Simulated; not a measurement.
# A T-VS2 monolayer in a cell of 3 units: does it distort?, part 2 of 4

Does a charge-density wave form in a T-VS2 monolayer in a cell of 3 units, and how would photoemission show it?

DFT, PBE, plane-wave PAW, default files, scalar-relativistic.

So far, work function, upper face (eV): step 2 (the plain sheet) 5.60.

## Step 3: Relaxing the atoms

System of this step: VS2. The cell holds 9 atoms: 6 S and 3 V. Its edges and angles: a = 5.663 Å, b = 5.663 Å, c = 17.840 Å, α = 90.0°, β = 90.0°, γ = 120.0°. It derives from VS2. How the cell was made: rattled sheet; phase: T; cells: 3; start displacement (Å): 0.12. Regions: L1, 3 atoms (3 S); L2, 3 atoms (3 V); L3, 3 atoms (3 S). Vacuum lies along c.

Random displacements break the small cell's symmetry, so a distortion can grow if it lowers the energy.

The input, input.yaml:

```yaml
crystal:
  lattice:
    - [4.904497842, 2.831613149, 0.0]
    - [-4.904497842, 2.831613149, 0.0]
    - [0.0, 0.0, 17.8404779263]
  atoms:
    - { symbol: S, position: [0.00617372, 0.66669623, 0.57806037] }
    - { symbol: S, position: [0.68548242, 0.00945142, 0.57783178] }
    - { symbol: S, position: [0.33060578, 0.34206436, 0.57310874] }
    - { symbol: V, position: [-0.03127764, -0.01896887, 0.50553402], spin: 2.0 }
    - { symbol: V, position: [0.66052285, 0.32322487, 0.50546358], spin: 2.0 }
    - { symbol: V, position: [0.36417051, 0.69818368, 0.5032418], spin: 2.0 }
    - { symbol: S, position: [0.64917281, 0.64651876, 0.42958638] }
    - { symbol: S, position: [-0.00543117, 0.32924415, 0.42357382] }
    - { symbol: S, position: [0.34912557, 1.0230183, 0.41882929] }
magnetization:
  spin_polarized: true
kpoints:
  mp_grid: { grid: [12, 12, 1] }
scf:
  occupations: { method: fermi_dirac, width: 0.02 }
  n_extra_bands: 9
hamiltonian:
  xc: pbe
  pseudopotentials: { kind: paw }
output:
  forces: true
  write_potential: true
  volumetric_format: []
relax:
  f_tol: 0.015
  max_steps: 90
```

Started as:

```
> dft run input.yaml --threads 4 --pin off --max-ram 12288MiB --backend cpu --events-out ev --progress --plain --runs-dir out
```

Numbers of over 12 decimals in the logs are rounded to 6 here.

What it wrote:

```text
Warning: the band count 47 (scf.n_extra_bands) hosts the net moment |M| = 6.0000 μB (N_el = 75) but caps the reachable moment at 2·n_bands − N_el = 19.0000 μB, below the 50 bands that the automatic rule leaves for it — a moment growing past the seed, or the majority channel's smearing tail, pins there with fewer empty majority states than that count leaves; raise or omit scf.n_extra_bands unless the cap is intended
[...]
Crystal: 9 atoms, lattice volume = 495.524 Å³
Basis set: ecut = 420 eV, 9719 PW (Γ), exchange–correlation on 80×80×240 points (8 copies of the dense FFT grid, shifted against one another)
Bands: 47, of which v1, the nominal top of the filled ones, is band 38 counted from 1 (37 counted from 0)
Symmetry: 1 space group operations
[...]
k-points: 74 of 144 (time reversal used)
[...]
Starting moments: Σ|m| = 6 μB on 3 of 9 sites
[...]
SCF iter   1: F=—  HF=-14158.466566 eV  |F-HF|=—  |Δ(HF+E_count)|=         —  Δρ=3.25e-2 (↑3.25e-2 ↓1.63e-2)  dr2=8.13e0  dr2_m=1.38e0  M=3.000 μB ∫|m|=4.406 μB  β_m=0.30  ethr=3.10e-3  ⟨swp⟩=8.1  Hψ=30423  notcnv=0
[...]
SCF iter   2: F=—  HF=-14155.401968 eV  |F-HF|=—  |Δ(HF+E_count)|=    3.06e0  Δρ=1.49e-2 (↑1.49e-2 ↓1.19e-2)  dr2=9.34e-1  dr2_m=5.64e-1  M=3.001 μB ∫|m|=4.527 μB  β_m=0.40  ethr=3.10e-3  ⟨swp⟩=3.5  Hψ=15100  notcnv=0  defer=229
[...]
spin=Collinear: Resta preconditioning applied to the charge; magnetization (m = ρ↑ − ρ↓) channel mixes plain (no charge-response kernel on spin).
SCF iter   3: F=—  HF=-14155.819674 eV  |F-HF|=—  |Δ(HF+E_count)|=   4.18e-1  Δρ=7.75e-3 (↑5.88e-3 ↓7.75e-3)  dr2=1.57e-1  dr2_m=1.57e-1  M=3.008 μB ∫|m|=4.402 μB  β_m=0.70  ethr=1.25e-3  ⟨swp⟩=2.0  Hψ=11020  notcnv=0  defer=229
[...]
SCF iter  13: F=-14156.472766 eV  HF=-14156.472767 eV  |F-HF|=7.80e-7  |Δ(HF+E_count)|=   2.27e-7  Δρ=6.89e-6 (↑6.89e-6 ↓3.94e-6)  dr2=8.74e-7  dr2_m=3.16e-8  M=2.503 μB ∫|m|=3.055 μB  ethr=5.57e-10  ⟨swp⟩=7.8  Hψ=54888  notcnv=0
SCF 1 converged in 13 iterations: F = -14156.472766 eV  dr2 = 8.74e-7
[...]
relax step   1: F+E_penalty+E_count = -14156.47276640 eV  Δ(F+E_penalty+E_count) = +0.000e0 eV  max|allowed force component| = 3.041e0 eV/Å  Δτ_max = 0.0000 Å  (13 SCF iters, dr2 threshold 5.63e-6 eV, accepted)
[...]
Starting moments: Σ|m| = 6 μB on 3 of 9 sites; this step starts from the density that it was given
[...]
iter 1 solved again at ethr=1.45e-4 eV; its pass at ethr=3.10e-3 eV (dr2=1.09e-1 eV) is discarded
[...]
SCF iter   6: F=-14157.188819 eV  HF=-14157.188826 eV  |F-HF|=7.41e-6  |Δ(HF+E_count)|=   1.96e-5  Δρ=3.18e-5 (↑3.18e-5 ↓1.51e-5)  dr2=9.72e-6  dr2_m=1.38e-6  M=2.339 μB ∫|m|=3.019 μB  ethr=2.49e-8  ⟨swp⟩=9.2  Hψ=57762  notcnv=0
SCF 2 converged in 6 iterations: F = -14157.188819 eV  dr2 = 9.72e-6
relax step   2: F+E_penalty+E_count = -14157.18881893 eV  Δ(F+E_penalty+E_count) = -7.161e-1 eV  max|allowed force component| = 8.730e-1 eV/Å  Δτ_max = 0.1725 Å  (6 SCF iters, dr2 threshold 1.00e-4 eV, accepted)
SCF iter   1: F=—  HF=-14157.128993 eV  |F-HF|=—  |Δ(HF+E_count)|=         —  Δρ=9.09e-3 (↑9.09e-3 ↓7.64e-3)  dr2=1.55e-1  dr2_m=2.80e-1  M=2.358 μB ∫|m|=3.031 μB  β_m=0.30  ethr=1.09e-3  ⟨swp⟩=5.9  Hψ=21615  notcnv=0  defer=88
[...]
SCF iter   8: F=-14157.290508 eV  HF=-14157.290523 eV  |F-HF|=1.47e-5  |Δ(HF+E_count)|=   3.63e-6  Δρ=4.16e-5 (↑4.16e-5 ↓1.47e-5)  dr2=1.74e-5  dr2_m=1.74e-6  M=2.595 μB ∫|m|=3.383 μB  ethr=4.06e-8  ⟨swp⟩=9.1  Hψ=57693  notcnv=0
SCF 3 converged in 8 iterations: F = -14157.290508 eV  dr2 = 1.74e-5
[...]
relax step   3: F+E_penalty+E_count = -14157.29050784 eV  Δ(F+E_penalty+E_count) = -1.017e-1 eV  max|allowed force component| = 1.230e-1 eV/Å  Δτ_max = 0.1864 Å  (8 SCF iters, dr2 threshold 4.76e-5 eV, accepted)
[...]
relax step   4: F+E_penalty+E_count = -14157.30808886 eV  Δ(F+E_penalty+E_count) = -1.758e-2 eV  max|allowed force component| = 2.530e-1 eV/Å  Δτ_max = 0.0758 Å  (9 SCF iters, dr2 threshold 9.46e-7 eV, accepted)
[...]
relax step   5: F+E_penalty+E_count = -14157.21121809 eV  Δ(F+E_penalty+E_count) = +9.687e-2 eV  max|allowed force component| = 4.628e-1 eV/Å  Δτ_max = 0.1844 Å  (8 SCF iters, dr2 threshold 4.00e-6 eV, rejected (line search))
SCF iter   1: F=—  HF=-14157.141837 eV  |F-HF|=—  |Δ(HF+E_count)|=         —  Δρ=1.02e-2 (↑1.02e-2 ↓8.35e-3)  dr2=1.41e-1  dr2_m=3.52e-1  M=2.003 μB ∫|m|=2.751 μB  β_m=0.30  ethr=1.67e-3  ⟨swp⟩=5.9  Hψ=21578  notcnv=0  defer=65
[...]
SCF iter  11: F=-14157.321253 eV  HF=-14157.321253 eV  |F-HF|=2.56e-9  |Δ(HF+E_count)|=   1.82e-9  Δρ=4.37e-7 (↑4.37e-7 ↓3.46e-7)  dr2=1.53e-9  dr2_m=3.97e-10  M=1.902 μB ∫|m|=2.570 μB  ethr=1.33e-10  ⟨swp⟩=6.9  Hψ=48004  notcnv=0
SCF 6 converged in 11 iterations: F = -14157.321253 eV  dr2 = 1.53e-9
relax step   6: F+E_penalty+E_count = -14157.32125314 eV  Δ(F+E_penalty+E_count) = -1.316e-2 eV  max|allowed force component| = 9.394e-3 eV/Å  Δτ_max = 0.0494 Å  (11 SCF iters, accepted)
NSCF: frozen V_eff on 74 k-points
the band table was solved once a step of the walk had ended and its energy, with any forces and stress, was formed, with the checks that follow a solve (34970 applications of the Hamiltonian). They found nothing against the state; the energy, forces and stress were not computed again (output.eigenvalues in the input reference)
[...]
SCF converged after 11 iterations
Magnetization: 1.9017 μB (38.4509 up, 36.5491 down)
Absolute magnetization: 2.5695 μB (∫|ρ↑−ρ↓|, with the PAW one-centre terms)
[...]
Per-site moments (μB) at R_I (Å): [(-0.036851, 0.977969), (-0.036885, 0.978047), (-0.036899, 0.977801), (0.597242, 0.977944), (0.597152, 0.977801), (0.597321, 0.978047), (-0.036854, 0.977944), (-0.037010, 0.978577), (-0.036847, 0.978055)]
Free energy (F): -14157.321253 eV
[...]
Internal energy: -14157.315023 eV  (E = F + TS)
E sigma→0 (E₀):  -14157.318138 eV
Entropy (-TS):   -0.006230 eV (-0.692 meV/atom)
Fermi energy:    -0.980810 eV
[...]
--- Forces (eV/Å), atoms counted from 1 ---
  atom   1  S     -0.00180904     0.00031479     0.00523112
  atom   2  S     -0.00015377    -0.00178683     0.00557482
  atom   3  S     -0.00013768     0.00089485     0.00929485
  atom   4  V     -0.00464777     0.00480749     0.00044231
  atom   5  V      0.00402424     0.00192157    -0.00170015
  atom   6  V      0.00334810    -0.00409580    -0.00071262
  atom   7  S     -0.00019738    -0.00084785    -0.00388652
  atom   8  S     -0.00020125    -0.00096278    -0.00939482
  atom   9  S     -0.00022402    -0.00024512    -0.00485441
  max |Σ_I F_I| component: 5.44e-6 eV/Å
--- Band table (eV; the first three rows and the last of 148) ---
  k-point 0 ↑: bands = [... 34 lower, -1.5243, -1.5242, -0.9587, -0.7653, -0.7650, -0.6881, -0.6877, -0.3650, ... 5 higher]
  k-point 1 ↑: bands = [... 34 lower, -1.6605, -1.6527, -1.0957, -0.7302, -0.7091, -0.6723, -0.6185, -0.3772, ... 5 higher]
  k-point 2 ↑: bands = [... 34 lower, -2.0719, -1.9305, -1.1912, -0.8619, -0.7550, -0.5049, -0.4533, -0.3926, ... 5 higher]
  k-point 73 ↓: bands = [... 34 lower, -2.3569, -2.3527, -1.3095, -0.5392, -0.5371, -0.0062, -0.0032, 0.1217, ... 5 higher]
--- Relaxed structure (6 steps of the walk, 5 accepted, 0 SCFs on fresh bases) ---
  F+E_penalty+E_count = -14157.32125314 eV   max|allowed force component| = 9.394e-3 eV/Å
  atoms:
    - { symbol: S, position: [0.000982061, 0.668748, 0.582224] }
    - { symbol: S, position: [0.667744, 0.00225418, 0.582201] }
    - { symbol: S, position: [0.334208, 0.335466, 0.582146] }
    - { symbol: V, position: [0.000787041, 0.00163025, 0.501679] }
    - { symbol: V, position: [0.667380, 0.335535, 0.501705] }
    - { symbol: V, position: [0.334493, 0.669265, 0.501697] }
    - { symbol: S, position: [0.667612, 0.668817, 0.421146] }
    - { symbol: S, position: [0.00100555, 0.335515, 0.421283] }
    - { symbol: S, position: [0.334333, 1.002202, 0.421149] }
```

Elapsed: 9.8 min, on 4 threads of Arm Neoverse V2, shared host; peak memory 2.5 GiB; 39 min of CPU time.

The steps of the relaxation:

```tsv
step	energy less that of the first step (eV)	largest force component (eV/Å)
1	0.0000	3.0408
2	-0.7161	0.8730
3	-0.8177	0.1230
4	-0.8353	0.2530
5	-0.7385	0.4628
6	-0.8485	0.0094
```

Relaxation step 5 was tried and not accepted.

The atoms that moved most (Å):

```tsv
atom	dx	dy	dz	length
S7	-0.019	0.115	-0.151	0.191
V4	0.056	0.149	-0.069	0.174
S3	0.050	-0.008	0.161	0.169
V6	-0.004	-0.166	-0.028	0.168
S2	-0.052	-0.071	0.078	0.117
S9	0.030	-0.101	0.041	0.113
V5	-0.027	0.054	-0.067	0.090
S1	-0.036	-0.009	0.074	0.083
```

This step gave:

| Property | Result |
| --- | --- |
| free energy | -14157.3213 eV |
| energy at zero smearing | -14157.3181 eV |
| smearing term TS | 0.006230 eV |
| Fermi energy | -0.9808 eV |
| magnetization | 1.902 μB |
| absolute magnetization | 2.570 μB |
| symmetry operations | 1 |
| work function, upper face | 5.585 eV |
| work function, lower face | 5.585 eV |

The relaxation ends 94 meV an atom lower, with a largest force component of 0.0094 eV/Å.

(Part 2 of 4 ends here.)

[Logs are printed without paths, hosts, clocks, repeated set-up lines and the standing remarks that a program may print on its own settings, such as how far it seeks lower states.]

[Hosts, paths, dates, database ids (printed as entryN), source tags and the programs' standing remarks are cut or masked in the printed files.]

[Maps of the electrostatic potential energy from the program leave out the sawtooth potential of an applied field or a dipole correction, so their vacuum need not be flat; work functions include it.]
